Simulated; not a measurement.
**Magnetic state of Gd3SnC from several starts**

Does Gd3SnC prefer parallel or opposed moments?

Method: LDA with U = 6 eV on Gd f; plane-wave spin-polarised DFT, collinear, default PAW files, self-consistent single point.

Most raw output is cut from this account.

## 1. Set-up

It takes space group Pm-3m (No. 221, cubic). Conventional cell: a = 4.947 Å, b = 4.947 Å, c = 4.947 Å, α = 90.00°, β = 90.00°, γ = 90.00°. Nearest to Gd lie 2 C at 2.47 Å and 8 Gd at 3.50 Å and 4 Sn at 3.50 Å. Nearest to Sn lie 12 Gd at 3.50 Å. C has 6 Gd at 2.47 Å nearest. Farther neighbours are not listed.

Coordinates:

```cif
data_structure
_symmetry_space_group_name_H-M 'P 1'
_symmetry_Int_Tables_number 1
_cell_length_a 4.9475
_cell_length_b 4.9475
_cell_length_c 4.9475
_cell_angle_alpha 90.000
_cell_angle_beta 90.000
_cell_angle_gamma 90.000
_cell_volume 121.10
loop_
_atom_site_label
_atom_site_type_symbol
_atom_site_fract_x
_atom_site_fract_y
_atom_site_fract_z
_atom_site_occupancy
Gd1 Gd 0.50000 0.00000 0.00000 1
Gd2 Gd 0.00000 0.50000 0.00000 1
Gd3 Gd 0.00000 0.00000 0.50000 1
Sn4 Sn 0.50000 0.50000 0.50000 1
C5 C 0.00000 0.00000 0.00000 1
```

## 2. Run 1 (ferro +++)

A self-consistent run from these starting moments shows which magnetic state they lead to.

All moments start parallel, the simplest order.

Input file input.yaml:

```yaml
crystal:
  lattice:
    - [4.9474780367, 0.0, 0.0]
    - [0.0, 4.9474780367, 0.0]
    - [0.0, 0.0, 4.9474780367]
  atoms:
    - { symbol: Gd, position: [0.5, 0.0, 0.0], spin: 7.0 }
    - { symbol: Gd, position: [0.0, 0.5, 0.0], spin: 7.0 }
    - { symbol: Gd, position: [0.0, 0.0, 0.5], spin: 7.0 }
    - { symbol: Sn, position: [0.5, 0.5, 0.5] }
    - { symbol: C, position: [0.0, 0.0, 0.0] }
magnetization:
  spin_polarized: true
kpoints:
  mp_grid: { grid: [8, 8, 8] }
hamiltonian:
  xc: lda
  hubbard:
    sites: [{ species: Gd, l: f, u_eff: 6.0 }]
    projectors: ortho-atomic
scf:
  occupations: { method: fermi_dirac, width: 0.1 }
  lower_state_search: "off"
checkpoint:
  write: ground.run
  compress: false
  write_wavefunctions: false
  write_every: 100000
```

The run is started by

```
$ dft run input.yaml --threads 4 --pin off --max-ram 8192MiB --backend cpu --events-out ev --progress --plain --runs-dir out
```

Elapsed: 13 s, on 4 threads of Arm Neoverse V2, shared host; peak memory 0.75 GiB; 48 s of CPU time.

Site moment by atom:

```
atom  site moment (μB)
 Gd1              6.97
 Gd2              6.97
 Gd3              6.97
 Sn4             -0.09
  C5             -0.17
```

The run ends ferromagnetic, with moments up to 6.97 μB.

## 3. Order 2, typed as ferri ++−

Opposed moments come next; the k mesh has the same density, so that energies compare.

Changes to input.yaml since step 2:

```diff
@@ -8,3 +8,3 @@
     - { symbol: Gd, position: [0.0, 0.5, 0.0], spin: 7.0 }
-    - { symbol: Gd, position: [0.0, 0.0, 0.5], spin: 7.0 }
+    - { symbol: Gd, position: [0.0, 0.0, 0.5], spin: -7.0 }
     - { symbol: Sn, position: [0.5, 0.5, 0.5] }
```

Wall time 26 s (4 threads); peak memory 1.2 GiB; 1.7 min of CPU time.

Site moment by atom:

```
atom  site moment (μB)
 Gd1              6.96
 Gd2              6.96
 Gd3             -6.95
 Sn4             -0.03
  C5             -0.06
```

The run ends ferrimagnetic, with moments up to 6.96 μB, 8.37 meV an atom above the first run in free energy.

## 4. Order 3, typed as antiferro q=(0,0,1/2) +−−++−

Wavevectors q are in fractions of the reciprocal vectors of the first cell as typed.

The cell is doubled to 10 atoms to hold this order.

input.yaml, the sections that differ from step 3:

```yaml
crystal:
  lattice:
    - [4.9474780367, 0.0, 0.0]
    - [0.0, 4.9474780367, 0.0]
    - [0.0, 0.0, 9.8949560734]
  atoms:
    - { symbol: Gd, position: [0.5, 0.0, 0.0], spin: 7.0 }
    - { symbol: Gd, position: [0.5, 0.0, 0.5], spin: -7.0 }
    - { symbol: Gd, position: [0.0, 0.5, 0.0], spin: -7.0 }
    - { symbol: Gd, position: [0.0, 0.5, 0.5], spin: 7.0 }
    - { symbol: Gd, position: [0.0, 0.0, 0.25], spin: 7.0 }
    - { symbol: Gd, position: [0.0, 0.0, 0.75], spin: -7.0 }
    - { symbol: Sn, position: [0.5, 0.5, 0.25] }
    - { symbol: Sn, position: [0.5, 0.5, 0.75] }
    - { symbol: C, position: [0.0, 0.0, 0.0] }
    - { symbol: C, position: [0.0, 0.0, 0.5] }
kpoints:
  mp_grid: { grid: [8, 8, 4] }
# magnetization, hamiltonian, scf, checkpoint: as in step 3
```

It took 59 s on 4 threads; peak memory 2.2 GiB; 3.9 min of CPU time.

Site moment by atom:

```
atom  site moment (μB)
 Gd1              6.97
 Gd2             -6.97
 Gd3             -6.97
 Gd4              6.97
 Gd5              6.95
 Gd6             -6.95
 Sn7             -0.03
 Sn8              0.03
  C9              0.00
 C10              0.00
```

The run ends antiferromagnetic, with moments up to 6.97 μB, 6.25 meV an atom above the first run in free energy.

## 5. Start 4: antiferro q=(1/2,1/2,1/2) +−+−+−

The density is converged from the given moments; the state reached depends on that start.

This order needs a doubled cell of 10 atoms.

This run holds the same structure in another cell (a 4.947 → 9.895 Å, b 4.947 → 6.997 Å, c 9.895 → 6.997 Å, α 90.0 → 60.0°, β 90.0 → 45.0°, γ 90.0 → 45.0°).

input.yaml, the sections that differ from step 4:

```yaml
crystal:
  lattice:
    - [9.8949560734, 0.0, 0.0]
    - [4.9474780367, 4.9474780367, 0.0]
    - [4.9474780367, 0.0, 4.9474780367]
  atoms:
    - { symbol: Gd, position: [0.25, 0.0, 0.0], spin: 7.0 }
    - { symbol: Gd, position: [0.75, 0.0, 0.0], spin: -7.0 }
    - { symbol: Gd, position: [0.75, 0.5, 0.0], spin: 7.0 }
    - { symbol: Gd, position: [0.25, 0.5, 0.0], spin: -7.0 }
    - { symbol: Gd, position: [0.75, 0.0, 0.5], spin: 7.0 }
    - { symbol: Gd, position: [0.25, 0.0, 0.5], spin: -7.0 }
    - { symbol: Sn, position: [0.75, 0.5, 0.5] }
    - { symbol: Sn, position: [0.25, 0.5, 0.5] }
    - { symbol: C, position: [0.0, 0.0, 0.0] }
    - { symbol: C, position: [0.5, 0.0, 0.0] }
kpoints:
  mp_grid: { grid: [4, 8, 8] }
# magnetization, hamiltonian, scf, checkpoint: as in step 4
```

Wall time 29 s (4 threads); peak memory 2 GiB.

The run ends antiferromagnetic, with moments up to 6.97 μB, 4.40 meV an atom above the first run in free energy.

## 6. Start 5: antiferro q=(0,1/2,1/2) +−+−+−

The cell is doubled to 10 atoms to hold this order.

This run holds the same structure in another cell (a 9.895 → 4.947 Å, b 6.997 → 9.895 Å, α 60.0 → 45.0°, β 45.0 → 90.0°, γ 45.0 → 90.0°).

input.yaml, the sections that differ from step 5:

```yaml
crystal:
  lattice:
    - [4.9474780367, 0.0, 0.0]
    - [0.0, 9.8949560734, 0.0]
    - [0.0, 4.9474780367, 4.9474780367]
  atoms:
    - { symbol: Gd, position: [0.5, 0.0, 0.0], spin: 7.0 }
    - { symbol: Gd, position: [0.5, 0.5, 0.0], spin: -7.0 }
    - { symbol: Gd, position: [0.0, 0.25, 0.0], spin: 7.0 }
    - { symbol: Gd, position: [0.0, 0.75, 0.0], spin: -7.0 }
    - { symbol: Gd, position: [0.0, 0.75, 0.5], spin: 7.0 }
    - { symbol: Gd, position: [0.0, 0.25, 0.5], spin: -7.0 }
    - { symbol: Sn, position: [0.5, 0.0, 0.5] }
    - { symbol: Sn, position: [0.5, 0.5, 0.5] }
    - { symbol: C, position: [0.0, 0.0, 0.0] }
    - { symbol: C, position: [0.0, 0.5, 0.0] }
kpoints:
  mp_grid: { grid: [8, 4, 8] }
# magnetization, hamiltonian, scf, checkpoint: as in step 5
```

Elapsed: 1.9 min, on 4 threads; peak memory 2.8 GiB; 7.6 min of CPU time.

The run ends antiferromagnetic, with moments up to 6.97 μB, 4.11 meV an atom above the first run in free energy.

## 7. The states side by side

Lowest of the starts tried; no proof of the ground state. Ranking, by row:

```
                     typed order        final state  order kept  energy over the lowest (meV an atom)  energy (meV a magnetic atom)  largest moment (μB)  net moment (μB a cell)  atoms
                       ferro +++      ferromagnetic         yes                                     0                             0                6.974                   21.58      5
  antiferro q=(0,1/2,1/2) +-+-+-  antiferromagnetic         yes                                 4.106                         6.843                6.967                       0     10
antiferro q=(1/2,1/2,1/2) +-+-+-  antiferromagnetic         yes                                 4.399                         7.332                6.966                       0     10
    antiferro q=(0,0,1/2) +--++-  antiferromagnetic         yes                                 6.253                         10.42                6.966                       0     10
                       ferri ++-      ferrimagnetic         yes                                 8.368                         13.95                6.961                   7.196      5
```

## 8. Against a Heisenberg model

Couplings from a run on the lowest state (constrained moments), the nearest shells, then any above a tenth of the largest J:

```
 pair  distance (Å)  mean J (meV)  range within the shell (meV)
Gd–Gd          3.50          1.06                             0
Gd–Gd          4.95        -0.281                          0.89
Gd–Gd          6.06         0.119                             0
Gd–Gd          7.00       -0.0480                          0.68
Gd–Gd          7.82        0.0342                             0
Gd–Gd          8.57        0.0428                             0
Gd–Gd          9.26        0.0347                             0
Gd–Gd          9.89       -0.0329                         0.082
```

With E = −Σ J e·e over ordered pairs, summed pair by pair out to 10.50 Å, the orders cost (meV a magnetic atom):

```
                     typed order  self-consistent  from the couplings
                       ferro +++              0.0                 0.0
  antiferro q=(0,1/2,1/2) +-+-+-              6.8                 8.6
antiferro q=(1/2,1/2,1/2) +-+-+-              7.3                 9.0
    antiferro q=(0,0,1/2) +--++-             10.4                12.3
                       ferri ++-             13.9                15.5
```

## 9. Outcome

```json
{
  "lowest state found": "ferromagnetic (typed ferro +++)",
  "largest site moment in that state": "6.97 μB",
  "net moment a cell in that state": "21.6 μB",
  "next state": "antiferromagnetic, 6.84 meV a magnetic atom higher"
}
```

What this shows: Of the runs that finished, the ferromagnetic state from the start «ferro +++» lies lowest, with moments up to 6.97 μB, 6.8 meV a magnetic atom below the next, an antiferromagnetic state. The moments on Gd change by no more than 1 % between the orders, so they keep their size. The couplings rank the orders as the self-consistent runs do; the largest miss is 1.89 meV, on an order at 10.4 meV.

Caveats: Only free energies at a smearing of 0.1 eV are compared; with states at the Fermi level the differences shift at zero width. Only 5 distinct collinear end states were compared; further patterns, canted and longer-period orders are not in the ranking. The cell is a computed entry of a database, at its computed volume; whether it is the phase that this substance takes at low temperature was not checked, so the results belong to this structure alone. The program's own search for lower states was off in the run that this rests on. The 4f shell is half filled, so it carries no orbital moment to first order.

[Logs and program files are shortened in this print: banners, set-up blocks, solver, clock and traceback lines can be left out without a mark of their own.]

[Logs are printed without paths, hosts, clocks, repeated set-up lines and the standing remarks that a program may print on its own settings, such as how far it seeks lower states.]

[Hosts, paths, dates, database ids (printed as entryN), source tags and the programs' standing remarks are cut or masked in the printed files.]

[Where a cell is said to come from a database of computed structures, the database is the Materials Project.]
